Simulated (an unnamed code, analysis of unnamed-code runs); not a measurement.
# Charge state 0 of V_P in AlP (F-43m), part 2 of 2

Wanted: the geometry of V_P at charge 0 in AlP (F-43m), and the states that it brings. We take a cell of 216 host atoms with 1 P taken out.

unnamed code; plane-wave PAW DFT, LDA; relaxation and single points of a defect supercell.

So far: Set-up; Relaxation, LDA.

### 3. Single point

Level of this step: plane-wave PAW DFT, LDA; single point of a neutral defect supercell on the structure relaxed with LDA (unnamed code).

This run also reports how far each state near the gap is spread, and the spin density at the nuclei.

Input file q0_M1.point/input.yaml:

```yaml
crystal:
  checkpoint: "../q0_M1.relax_smeared.run"
  host: checkpoint
basis:
  ecutwfc: 420
  xc_grid: 2
hamiltonian:
  xc: lda
kpoints:
  mp_grid: { grid: [1, 1, 1] }
magnetization:
  spin_polarized: true
  initial_magnetization: 1
  spin_locking: { lock_magnetization: hard }
scf:
  occupations: { method: fermi_dirac, width: 0.01 }
  max_iter: 100
output:
  forces: true
  eigenvalues: true
  charged_corrections:
    epsilon: 8.28
    static_epsilon: 10.4
    defect_position: [0.416667, 0.416667, 0.583333]
  eigenstates: { localisation: true }
  populations: true
  efg: {}
  band_densities: [{ bands: [v1, v1] }, { bands: [c1, c1] }]
  write_density: true
  write_potential: true
  volumetric_format: npy
checkpoint:
  write: "../q0_M1.point.run"
  compress: false
  write_wavefunctions: false
  write_every: 100000
```

Run with:

```
dft run input.yaml --threads 4 --pin off --max-ram 18841MiB --backend cpu --events-out ev --progress --plain --runs-dir out
```

Numbers of over 12 decimals in the logs are rounded to 6 here.

The log of the run:

```text
[...]
crystal.checkpoint: the structure is that of <dir>, a `relax` run, at its step 6: its result, under lda at a charge of 0 e; 215 atoms read, 0 with a starting moment; no density is read with it (checkpoint.read); crystal.structure_sha256 for this input is
[...]
Crystal: 215 atoms, lattice volume = 4331.741 Å³
Basis set: ecut = 420 eV, 84823 PW (Γ), exchange–correlation on 240×240×240 points (8 copies of the dense FFT grid, shifted against one another)
Bands: 645, of which v1, the nominal top of the filled ones, is band 430 counted from 1 (429 counted from 0)
Symmetry: 1 space group operations
[...]
k-points: 1
[...]
Starting moments: Σ|m| = 1 μB on 215 of 215 sites
[...]
SCF iter   1: F=—  HF=-133243.389607 eV  |F-HF|=—  |Δ(HF+E_count)|=         —  Δρ=2.41e-2 (↑2.40e-2 ↓2.41e-2)  dr2=1.43e2  dr2_m=6.92e-4  M=1.000 μB ∫|m|=1.000 μB  β_m=0.30  ethr=3.10e-3  ⟨swp⟩=9.0  Hψ=7476  notcnv=0  defer=135
[...]
SCF iter  10: F=-133193.329096 eV  HF=-133193.329096 eV  |F-HF|=2.73e-8  |Δ(HF+E_count)|=   4.07e-8  Δρ=2.72e-7 (↑2.72e-7 ↓2.70e-7)  dr2=4.16e-8  dr2_m=1.21e-12  M=1.000 μB ∫|m|=1.028 μB  ethr=1.16e-11  ⟨swp⟩=22.0  Hψ=12284  notcnv=0
SCF 1 converged in 10 iterations: F = -133193.329096 eV  dr2 = 4.16e-8
[...]
SCF converged after 10 iterations
Stability checked in part: among states of this total moment the steps that led to this state did not find it unstable. No probe was made; neither looks for a lower state of another moment (fixed_total_moment; see scf.lower_state_search)
Magnetization: 1.0000 μB (430.0000 up, 429.0000 down)
Absolute magnetization: 1.0323 μB (∫|ρ↑−ρ↓|, with the PAW one-centre terms)
[...]
Per-site moments (μB) at R_I (Å): [(0.000923472, 0.970839), (0.000947333, 0.970428), (0.000946673, 0.970407), [... 212 left out ...]
Free energy (F): -133193.329096 eV
[...]
Internal energy: -133193.314765 eV  (E = F + TS)
E sigma→0 (E₀):  -133193.321930 eV
Entropy (-TS):   -0.014331 eV (-0.067 meV/atom)
Fermi energy:    6.383666 (↑ 6.383666, ↓ 5.674790) eV
[...]
--- Forces (eV/Å), atoms counted from 1 ---
  atom   1  Al    -0.00030079     0.00039256     0.00067126
  atom   2  Al     0.00051560     0.00030800    -0.00108445
  [... 85 atoms left out ...]
  atom  88  P     -0.00105281     0.00041075    -0.00171747
  [... 5 atoms left out ...]
  atom  94  P     -0.00018604    -0.00016894    -0.00032294
  [... 11 atoms left out ...]
  atom 106  Al     0.00098628    -0.00024409     0.00071828
  atom 107  Al     0.00170080    -0.00090234    -0.00021574
  [... 2 atoms left out ...]
  atom 110  P     -0.00071868     0.00086038     0.00042828
  atom 111  P     -0.00090305     0.00044241     0.00140443
  atom 112  Al    -0.00329294     0.00337396     0.00249110
  [... 2 atoms left out ...]
  atom 115  Al     0.00151363     0.00054370     0.00015573
  [... 1 atom left out ...]
  atom 117  P      0.00035775    -0.00122269     0.00107846
  atom 118  P     -0.00121210    -0.00185752     0.00060329
  [... 97 atoms left out ...]
  max |Σ_I F_I| component: 1.04e-6 eV/Å
--- PAW observables at the nuclei: V_zz in 10²¹ V/m², potentials from the cell's mean, atoms counted from 1 ---
  [... 174 lines on atoms farther from the defect left out ...]
  atom  88  P  V_zz =    +2.176672   η = 0.0521   by run symmetry: allowed
            electrostatic potential = -1493.591041 V   contact ρ = 15877.787829 e/Å³   contact ρ_s (e/Å³): all electrons +0.066684, valence +0.063969
  [... 10 lines on atoms farther from the defect left out ...]
  atom  94  P  V_zz =    +2.180304   η = 0.0447   by run symmetry: allowed
[...]
atom 106  Al V_zz =    +4.224044   η = 0.0017   by run symmetry: allowed
[...]
atom 107  Al V_zz =    +4.176546   η = 0.0026   by run symmetry: allowed
[...]
atom 110  P  V_zz =    +2.178132   η = 0.0524   by run symmetry: allowed
[...]
atom 111  P  V_zz =    +2.177247   η = 0.0533   by run symmetry: allowed
[...]
atom 112  Al V_zz =    +4.113345   η = 0.0012   by run symmetry: allowed
[...]
atom 115  Al V_zz =    +4.187765   η = 0.0021   by run symmetry: allowed
[...]
atom 117  P  V_zz =    +2.177209   η = 0.0532   by run symmetry: allowed
[...]
atom 118  P  V_zz =    +2.176378   η = 0.0537   by run symmetry: allowed
[...]
--- Band table (eV) ---
[...]
--- Löwdin populations: 215 sites ---
  site symbol       q [e]    m [muB]
     0     Al      2.6237     0.0060
     1     Al      2.6238     0.0061
  [... 85 atoms left out ...]
    87      P      5.3040     0.0026
  [... 5 atoms left out ...]
    93      P      5.3039     0.0026
  [... 11 atoms left out ...]
   105     Al      2.6917     0.0062
   106     Al      2.6935     0.0063
  [... 2 atoms left out ...]
   109      P      5.3040     0.0026
   110      P      5.3040     0.0026
   111     Al      2.6960     0.0064
  [... 2 atoms left out ...]
   114     Al      2.6931     0.0062
  [... 1 atom left out ...]
   116      P      5.3040     0.0026
   117      P      5.3040     0.0026
  [... 97 atoms left out ...]
  spilling = 0.007418 (of n_electrons = 859.000000)
--- Band densities, each state counted as filled ---
  window                                       electrons  max residual (eV)  cut levels
  bands: [v1, v1]                    1.000000 + 1.000000             2.3e-5           2
  bands: [c1, c1]                    1.000000 + 1.000000             2.3e-5           2
```

Wall time 5.2 min (4 threads of Arm Neoverse V2, shared host); peak memory 11 GiB; 21 min of CPU time.

States next to the filling edge at the first k-point, on the run's own zero (eigenstates.tsv). The participation number counts the atoms that a state is spread over, of 215; bands count from 0.

```tsv
spin	band	energy (eV)	occupation	participation	largest share on	share
down	423	4.666	1.00	117.2	P124	0.02
down	424	4.666	1.00	114.3	P70	0.02
down	425	4.675	1.00	111.0	P156	0.02
down	426	4.946	1.00	155.3	P159	0.01
down	427	4.946	1.00	155.5	P135	0.01
down	428	4.946	1.00	155.0	P140	0.01
down	429	6.399	0.00	199.1	Al184	0.01
down	430	6.399	0.00	199.1	Al136	0.01
down	431	6.436	0.00	198.3	Al34	0.01
down	432	6.684	0.00	9.6	Al106	0.28
down	433	6.685	0.00	10.3	Al115	0.23
up	425	4.672	1.00	111.0	P156	0.02
up	426	4.944	1.00	155.2	P159	0.01
up	427	4.944	1.00	155.5	P135	0.01
up	428	4.944	1.00	155.0	P140	0.01
up	429	6.384	0.50	199.0	Al184	0.01
up	430	6.384	0.49	199.0	Al136	0.01
up	431	6.432	0.01	198.3	Al34	0.01
up	432	6.677	0.00	9.6	Al106	0.28
up	433	6.678	0.00	10.3	Al115	0.23
up	434	6.682	0.00	9.8	Al112	0.27
up	435	7.050	0.00	183.9	Al200	0.01
```

Valence electrons by atom (Löwdin), nearest atoms first, with the excess over far atoms of the same element, which can also hold differences between inequivalent host sites (the log counts sites from 0):

```tsv
atom	distance from the centre (Å)	electrons	excess
Al112	2.27	2.696	0.072
Al115	2.27	2.693	0.069
Al107	2.27	2.693	0.069
Al106	2.28	2.692	0.067
P111	3.79	5.304	-0.015
P110	3.79	5.304	-0.015
P118	3.79	5.304	-0.015
P117	3.79	5.304	-0.015
```

The atoms' spheres hold 0.16 of the 1 μB, none over 0.01 μB.

Isotropic hyperfine couplings from the contact spin densities (Fermi contact term with core polarisation, no dipolar part), the largest:

```tsv
atom	isotope	distance from the centre (Å)	contact spin density (e/Å³)	A (MHz)
P118	31P	3.79	0.0675	18.1
P47	31P	3.79	0.0674	18.1
P39	31P	3.80	0.0672	18.0
P110	31P	3.79	0.0669	17.9
P88	31P	3.79	0.0667	17.9
P16	31P	3.79	0.0667	17.9
P95	31P	6.65	0.0666	17.9
P71	31P	6.65	0.0666	17.9
P15	31P	6.66	0.0666	17.9
P134	31P	6.65	0.0665	17.9
```

Electrostatic potential energy in the ac plane at fractional y = 0.417, through the centre, with atoms of P within 0.45 Å of it. With pseudopotentials it is smooth inside the atoms' cores, unlike the true potential.

Ten even steps from '0' (-58 eV) to '9' (9 eV), each cell a mean:
```
99877899999999999877999999999998778999999999
98300389999999996101599999999984002799999999
98411589999999997312699999999985214899999999
99988999999999999989999999999999889999999999
99999999998789999999999987889999999999987899
99999999951027999999999720048999999999610159
99999999962137999999999841158999999999731269
99999999998899999999999998899999999999998999
99877899999999999999999999999998778999999999
98300489999999999999999999999985002799999999
98412589999999999999999999999996214899999999
99988999999999999999999999999999989999999999
99999999987779999999999987789999999999987799
99999999850016999999999720048999999999610159
99999999963137999999999842268999999999731269
99999999999999999999999999999999999999998999
99877899999999999878999999999998778999999999
98300389999999996101599999999984002799999999
98522589999999997312699999999996214899999999
99999999999999999989999999999999999999999999
99999999987789999999999987789999999999987899
99999999850027999999999830048999999999610159
99999999962148999999999841258999999999731269
99999999999899999999999998899999999999998999
```
Columns run along a (16.3 Å; values clipped at the 3rd and 97th percentile), rows up along c (16.3 Å). Atoms in or near the plane, at fractional coordinates: P at (0.08, 0.25), P at (0.25, 0.08), P at (0.08, 0.58), P at (0.25, 0.42), P at (0.08, 0.92), P at (0.25, 0.75), P at (0.42, 0.25), P at (0.58, 0.08), P at (0.58, 0.42), P at (0.42, 0.92), P at (0.58, 0.75), P at (0.75, 0.25), P at (0.92, 0.08), P at (0.75, 0.58) and more.

Valence density in the ac plane at fractional y = 0.417, through the centre, with atoms of P within 0.45 Å of it. It is the smooth field of the valence electrons, not physical close to the nuclei.

Ten even steps from '0' (0.03 e/Å³) to '9' (0.66 e/Å³), each cell a mean:
```
23677631100000124677531000001135776421000001
37955972100000149847951000000269649831000001
26977962100000148978941000000259879731000001
12455421111111123454321111111124554321111111
11000011246764210000012467653110000012467753
10000002597488410000013795696200000014984795
10000002598698410000013796796200000014897894
11111111235553210000012345542111111112345432
24677631100001100000001110001135776421000001
37955962000000000000000000000269648831000001
36977962000000000000000000000259879731000001
13455421111111110000011111111123554321111111
10000011357775210000012477763110000012467753
10000002596389410000013894596200000014984795
10000001488797310000013797895200000014897894
11111111234443211111111244432111111112345432
24677632100000124677531000001135776421000001
37955972100000149847951000000269649831000001
26977962000000148978941000000259879731000001
12455421111111123454321111111123454311111111
10000011357764210000012467763110000012467753
10000002696488310000013795596200000014984795
10000002598797310000013697796200000014896884
11111111235543211111111345542111111112345432
```
Columns run along a (16.3 Å), rows up along c (16.3 Å). Atoms in or near the plane, at fractional coordinates: P at (0.08, 0.25), P at (0.25, 0.08), P at (0.08, 0.58), P at (0.25, 0.42), P at (0.08, 0.92), P at (0.25, 0.75), P at (0.42, 0.25), P at (0.58, 0.08), P at (0.58, 0.42), P at (0.42, 0.92), P at (0.58, 0.75), P at (0.75, 0.25), P at (0.92, 0.08), P at (0.75, 0.58) and more.

From the caveats of place-levels on the LDA run of this state at the zone centre alone, each cut to its opening words:

- charge 0 (1 μB): its only k-point is the zone centre, where a defect's energies can be off by tenths of an eV or more

### 4. What came out

| Property | Result |
| --- | --- |
| charge | 0 |
| total moment | 1.00 μB, locked in the input |
| energy gained in the first finished relaxation of this state as set up | 3.11 eV, from the randomly displaced start |
| largest displacement from the ideal sites | 0.09 Å |
| atoms nearest to the centre | Al 2.27, Al 2.27, Al 2.27, Al 2.28, P 3.79, P 3.79, P 3.79, P 3.79, P 3.79, P 3.79, P 3.79, P 3.79, P 3.79, P 3.79 Å |
| states at the filling edge | filled in part |

In words: At charge 0 the cell relaxes by 3.11 eV from its start (a figure that depends in part on that start) in its first finished relaxation; after the last one (LDA) atoms stand up to 0.09 Å from the ideal sites. place-levels (LDA) holds charge 0 at 1 μB, and puts (+1/0) at 1.31 eV above the valence top, with a gap of 1.41 eV. The energy fell by 3.107 eV from the randomly displaced start; against the sites as typed, Al112 ends farthest off, by 0.09 Å, once the mean shift is taken out. Under LDA at the zone centre alone, some levels at the filling edge are filled in part, under a smearing of 0.01 eV. Under LDA the spin or a carrier reads as spread out; as far as it is, those hyperfine couplings shrink as the cell grows and aren't those of a centre alone. Keep in mind: LDA makes the gap too small and tends to spread out bound carriers.

[Logs are printed without paths, hosts, clocks, repeated set-up lines and the standing remarks that a program may print on its own settings, such as how far it seeks lower states.]

[Hosts, paths, dates, database ids (printed as entryN), source tags and the programs' standing remarks are cut or masked in the printed files.]

[A defect's name tells the site on which it was built; relaxed atoms can leave that site.]

[For some hosts the program warned that the k-mesh of the response run may be too coarse for force constants and the static dielectric constant; such warnings are not shown here.]
